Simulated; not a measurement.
# The vacancy V_O in MgO (Fm-3m) at charge +1, part 2 of 2

One charge state (+1) of a vacancy in MgO (Fm-3m), run in a cell of 54 host atoms with 1 O taken out.

Plane-wave PAW DFT, r2SCAN; relaxation and single points of a defect supercell at fixed charge in a uniform background.

So far: The structure; Geometry, r2SCAN.

## 3. Single point

Level of this step: plane-wave PAW DFT, r2SCAN; single point of a charged defect supercell on the structure relaxed with r2SCAN; PAW set soft_1.

The relaxed structure is kept and the sampling changed to a 2×2×2 shifted mesh. This run also reports how far each state near the gap is spread, and the spin density at the nuclei.

The sampling is now a 2×2×2 shifted mesh.

qp1_M1.point/input.yaml reads:

```yaml
crystal:
  checkpoint: "../qp1_M1.relax.run"
  host: checkpoint
total_charge: 1
basis:
  ecutwfc: 500
  xc_grid: 2
hamiltonian:
  xc: r2scan
  pseudopotentials: { kind: paw, paw: { folder: soft_1 } }
kpoints:
  mp_grid: { grid: [2, 2, 2], shift: [0.5, 0.5, 0.5] }
magnetization:
  spin_polarized: true
  initial_magnetization: 1
  spin_locking: { lock_magnetization: hard }
scf:
  occupations: { method: fermi_dirac, width: 0.01 }
  max_iter: 60
output:
  forces: true
  eigenvalues: true
  charged_corrections:
    epsilon: 3.24
    static_epsilon: 10.37
    defect_position: [0.5, 0.5, 0.5]
  eigenstates: { localisation: true }
  populations: true
  efg: {}
checkpoint:
  read: "../qp1_M1.relax.run"
  write: "../qp1_M1.point.run"
  compress: false
  write_wavefunctions: false
  write_every: 100000
```

Run with:

```bash
$ dft run input.yaml --threads 4 --pin off --max-ram 7536MiB --backend cpu --events-out ev --progress --plain --runs-dir out
```

Numbers of over 12 decimals in the logs are rounded to 6 here.

The log of the run:

```text
[...]
Warning: at least one further symmetry operation maps every atom of the structure, as the run holds it, onto an atom to within 1.81e-5 (fractional), and is not used: to satisfy it, and what else the atoms miss by up to 2.00e-5, twice [...]
[...]
crystal.checkpoint: the structure is that of <dir>, a `relax` run, at its step 5: its result, under r2scan at a charge of 1 e; 53 atoms read, 0 with a starting moment; crystal.structure_sha256 for this input is
[...]
Crystal: 53 atoms, lattice volume = 549.397 Å³
Basis set: ecut = 500 eV, 13851 PW (Γ), exchange–correlation on 144×144×144 points (8 copies of the dense FFT grid, shifted against one another)
Bands: 266, of which v1, the nominal top of the filled ones, is band 213 counted from 1 (212 counted from 0)
Symmetry: 1 space group operations
[...]
k-points: 4 of 8 (time reversal used)
[...]
Stability of the state it starts from, as read at its close in the collinear treatment: not read, because the mixer in use, unlike msr1, does not test its closes by its own steps (another_mixer); its run was given moments
Starting moments: Σ|m| = 1 μB on 53 of 53 sites; this step starts from the density that it was given
[...]
SCF iter   9: F=-66889.441485 eV  HF=-66889.441485 eV  |F-HF|=1.70e-9  |Δ(HF+E_count)|=   6.01e-9  Δρ=1.49e-6 (↑1.48e-6 ↓1.49e-6)  dr2=3.35e-8  dr2_τ=6.60e-10  dr2_m=1.30e-10  M=1.000 μB ∫|m|=1.083 μB  ethr=1.85e-11  ⟨swp⟩=4.2  Hψ=5469  notcnv=0
SCF 1 converged in 9 iterations: F = -66889.441485 eV  dr2 = 3.35e-8
[...]
the search or the solves at the SCF's close seem to have found levels that the self-consistency loop had missed (the run counts 1). By its estimate they hold under 1e-12 electrons; where the run keeps them, the occupations were computed again with them
this state was not tested for a lower state beside it, because the mixer in use, unlike msr1, does not test its closes by its own steps (another_mixer; see scf.mixing.algorithm and scf.lower_state_search)
SCF converged after 9 iterations
Magnetization: 1.0000 μB (213.0000 up, 212.0000 down)
Absolute magnetization: 1.0772 μB (∫|ρ↑−ρ↓|, with the PAW one-centre terms)
[...]
Per-site moments (μB) at R_I (Å): [(1.4195970406745711e-5, 0.888579), (0.00105624, 0.892194), (0.000474077, 0.892194), [... 50 left out ...]
Free energy (F): -66889.441485 eV
[...]
Internal energy: -66889.441485 eV  (E = F + TS)
E sigma→0 (E₀):  -66889.441485 eV
Fermi energy:    9.428246 (↑ 10.422030, ↓ 8.281699) eV
[...]
--- Forces (eV/Å), atoms counted from 1 ---
  atom   1  Mg    -0.00049798     0.00084104     0.00023380
  atom   2  O     -0.00049430    -0.00014688    -0.00013393
  [... 7 atoms left out ...]
  atom  10  O      0.00316226    -0.01207327    -0.01225334
  [... 1 atom left out ...]
  atom  12  O      0.00844100    -0.00027272    -0.00915374
  [... 3 atoms left out ...]
  atom  16  O      0.00876255    -0.00865570     0.00016953
  [... 11 atoms left out ...]
  atom  28  Mg     0.00380207     0.00323281     0.04779403
  [... 3 atoms left out ...]
  atom  32  Mg     0.00347469     0.04801436     0.00359810
  atom  33  O      0.01198525    -0.00368403     0.01264617
  atom  34  Mg    -0.04774705    -0.00343802    -0.00412167
  [... 9 atoms left out ...]
  atom  44  Mg     0.04696904     0.00374213     0.00404938
  [... 1 atom left out ...]
  atom  46  Mg    -0.00389585    -0.04713635    -0.00296130
  [... 3 atoms left out ...]
  atom  50  Mg    -0.00423035    -0.00344864    -0.04736393
  [... 3 atoms left out ...]
  max |Σ_I F_I| component: 1.58e-2 eV/Å
--- PAW observables at the nuclei: V_zz in 10²¹ V/m², potentials from the cell's mean, atoms counted from 1 ---
  [... 18 lines on atoms farther from the defect left out ...]
  atom  10  O  V_zz =    +0.792471   η = 0.9744   by run symmetry: allowed
            electrostatic potential = -622.918302 V   contact ρ = 2154.141187 e/Å³   contact ρ_s (e/Å³): all electrons +0.178252, valence +0.208052
  [... 2 lines on atoms farther from the defect left out ...]
  atom  12  O  V_zz =    -0.779819   η = 0.9924   by run symmetry: allowed
[...]
atom  16  O  V_zz =    -0.779590   η = 0.9926   by run symmetry: allowed
[...]
atom  28  Mg V_zz =    +0.758508   η = 0.0005   by run symmetry: allowed
[...]
atom  32  Mg V_zz =    +0.758084   η = 0.0008   by run symmetry: allowed
[...]
atom  33  O  V_zz =    +0.792697   η = 0.9733   by run symmetry: allowed
[...]
atom  34  Mg V_zz =    +0.758237   η = 0.0017   by run symmetry: allowed
[...]
atom  44  Mg V_zz =    +0.759434   η = 0.0005   by run symmetry: allowed
[...]
atom  46  Mg V_zz =    +0.759118   η = 0.0005   by run symmetry: allowed
[...]
atom  50  Mg V_zz =    +0.758539   η = 0.0003   by run symmetry: allowed
[...]
--- Charged-cell corrections in eV (Makov–Payne, q = +1.000 e, ε = 3.240 of the electrons, 10.370 with the ions) ---
[...]
E_corr1          = +0.783648  (monopole, q²α_M/2εL)
  F Makov-Payne    = n/a  (the rows are of the electrons' constant alone; dft place-levels tells what screens the charge)
[...]
--- Band table (eV; the first three rows and the last of 8) ---
[...]
[... further k-points left out ...]
--- Löwdin populations: 53 sites ---
  site symbol       q [e]    m [muB]
     0     Mg      8.4366     0.0000
     1      O      7.4016     0.0010
  [... 7 atoms left out ...]
     9      O      7.3983     0.0199
  [... 1 atom left out ...]
    11      O      7.3983     0.0201
  [... 3 atoms left out ...]
    15      O      7.3983     0.0201
  [... 11 atoms left out ...]
    27     Mg      8.5155     0.0724
  [... 3 atoms left out ...]
    31     Mg      8.5155     0.0724
    32      O      7.3983     0.0199
    33     Mg      8.5155     0.0724
  [... 9 atoms left out ...]
    43     Mg      8.5155     0.0724
  [... 1 atom left out ...]
    45     Mg      8.5155     0.0724
  [... 3 atoms left out ...]
    49     Mg      8.5155     0.0724
  [... 3 atoms left out ...]
  spilling = 0.009637 (of n_electrons = 425.000000)
```

Wall time 2.8 min (4 threads of Arm Neoverse V1, shared host); peak memory 4.1 GiB.

Under r2SCAN at a 2×2×2 shifted mesh the largest force component on this structure is 0.05 eV/Å.

From eigenstates.tsv, first k-point; energies on the run's zero. The participation number counts the atoms that a state is spread over, of 53; bands count from 0.

| spin | band | energy (eV) | occupation | participation | largest share on | share |
| --- | --- | --- | --- | --- | --- | --- |
| down | 206 | 6.076 | 1.00 | 21.7 | O4 | 0.08 |
| down | 207 | 6.076 | 1.00 | 21.7 | O20 | 0.08 |
| down | 208 | 6.207 | 1.00 | 25.5 | O2 | 0.06 |
| down | 209 | 6.207 | 1.00 | 25.5 | O2 | 0.06 |
| down | 210 | 6.434 | 1.00 | 27.5 | O20 | 0.05 |
| down | 211 | 6.434 | 1.00 | 27.5 | O8 | 0.05 |
| down | 212 | 10.122 | 0.00 | 15.2 | Mg28 | 0.10 |
| down | 213 | 12.321 | 0.00 | 49.9 | Mg28 | 0.03 |
| down | 214 | 13.559 | 0.00 | 41.2 | Mg28 | 0.04 |
| down | 215 | 13.950 | 0.00 | 21.7 | Mg32 | 0.10 |
| down | 216 | 13.950 | 0.00 | 21.7 | Mg28 | 0.10 |
| up | 207 | 6.064 | 1.00 | 21.9 | O20 | 0.08 |
| up | 208 | 6.191 | 1.00 | 25.5 | O2 | 0.06 |
| up | 209 | 6.191 | 1.00 | 25.5 | O2 | 0.06 |
| up | 210 | 6.421 | 1.00 | 27.1 | O20 | 0.05 |
| up | 211 | 6.421 | 1.00 | 27.1 | O8 | 0.06 |
| up | 212 | 8.481 | 1.00 | 13.2 | Mg28 | 0.11 |
| up | 213 | 12.110 | 0.00 | 51.9 | Mg28 | 0.02 |
| up | 214 | 13.281 | 0.00 | 28.2 | Mg28 | 0.06 |
| up | 215 | 13.512 | 0.00 | 15.0 | Mg32 | 0.13 |
| up | 216 | 13.512 | 0.00 | 15.0 | Mg28 | 0.11 |
| up | 217 | 14.283 | 0.00 | 48.7 | Mg28 | 0.03 |

Under r2SCAN at the first k-point of a 2×2×2 shifted mesh, the highest filled state is spin up, spread over 13 of 53 atoms, and the lowest empty one, 1.64 eV above it, is spin down, spread over 15 of 53 atoms.

Löwdin populations of the atoms near the centre, and their excess over far atoms of the same element, which can also hold differences between inequivalent host sites (the log counts sites from 0):

| atom | distance from the centre (Å) | electrons | excess |
| --- | --- | --- | --- |
| Mg34 | 2.29 | 8.516 | 0.071 |
| Mg32 | 2.29 | 8.516 | 0.071 |
| Mg28 | 2.29 | 8.516 | 0.071 |
| Mg50 | 2.30 | 8.516 | 0.071 |
| Mg46 | 2.30 | 8.516 | 0.071 |
| Mg44 | 2.30 | 8.516 | 0.071 |
| O16 | 3.04 | 7.398 | -0.008 |
| O12 | 3.04 | 7.398 | -0.008 |

The atoms' spheres hold 0.29 of the 1 μB, none over 0.02 μB.

Contact couplings A = (2/3) μ0 ge μB gN μN ρs / (2S h), for each element's most abundant magnetic isotope:

| atom | isotope | distance from the centre (Å) | contact spin density (e/Å³) | A (MHz) |
| --- | --- | --- | --- | --- |
| O45 | 17O | 3.04 | 0.178 | -16.0 |
| O33 | 17O | 3.04 | 0.178 | -16.0 |
| O22 | 17O | 3.04 | 0.178 | -16.0 |
| O29 | 17O | 3.04 | 0.178 | -16.0 |
| O10 | 17O | 3.04 | 0.178 | -16.0 |
| O26 | 17O | 3.04 | 0.178 | -16.0 |
| O39 | 17O | 3.05 | 0.176 | -15.8 |
| O43 | 17O | 3.04 | 0.176 | -15.8 |
| O12 | 17O | 3.04 | 0.176 | -15.8 |
| O24 | 17O | 3.04 | 0.176 | -15.8 |

From the caveats of place-levels on the r2SCAN run of this state at a 2×2×2 shifted mesh, each cut to its opening words:

- charge +1 (1 μB): its alignment with the host at atomic sites is doubtful: the cell is too small to show whether the defect's potential has decayed: take a larger one
- charge +1 (1 μB): flagged: stability check not made

## 4. Results

```yaml
charge: +1
total_moment: 1.00 μB, locked in the input
energy_gained_in_the_first_finished_relaxation_of_this_state_as_set_up: 1.54 eV, from the randomly displaced start
largest_displacement_from_the_ideal_sites: 0.13 Å
atoms_nearest_to_the_centre: Mg 2.29, Mg 2.29, Mg 2.29, Mg 2.30, Mg 2.30, Mg 2.30 Å
correction_by_place_levels_image_charge_and_alignment_r2scan: 0.09 eV
highest_filled_state_at_the_first_k_point: spin up, spread over 13 of 53 atoms
lowest_empty_state_at_the_first_k_point: 1.64 eV above it, spin down, spread over 15 of 53 atoms
largest_contact_hyperfine_coupling: -16.0 MHz (17O, O45)
```

What this shows: At charge +1 the cell relaxes by 1.54 eV from its start (a figure that depends in part on that start) in its first finished relaxation; after the last one (r2SCAN) atoms stand up to 0.13 Å from the ideal sites; at the first k-point the highest filled state is spread over 13 of 53 atoms and the lowest empty one lies 1.64 eV above it. place-levels (r2SCAN) holds charge +1 at 1 μB, and puts (+2/+1) at 1.79 eV and (+1/0) at 3.03 eV above the valence top, with a gap of 4.82 eV. The energy fell by 1.545 eV from the randomly displaced start; against the sites as typed, Mg32 ends farthest off, by 0.13 Å, once the mean shift is taken out. Against a neutral run at the same places, place-levels reads the difference in charge as narrow (0.80 Å where it is widest against the cell, wide from 1.30 Å); the carrier so read can be that of either run. What this leaves open: r2SCAN makes the gap too small and tends to spread out bound carriers.

[Logs are printed without paths, hosts, clocks, repeated set-up lines and the standing remarks that a program may print on its own settings, such as how far it seeks lower states.]

[Hosts, paths, dates, database ids (printed as entryN), source tags and the programs' standing remarks are cut or masked in the printed files.]

[A defect's name tells the site on which it was built; relaxed atoms can leave that site.]

[For some hosts the program warned that the k-mesh of the response run may be too coarse for force constants and the static dielectric constant; such warnings are not shown here.]
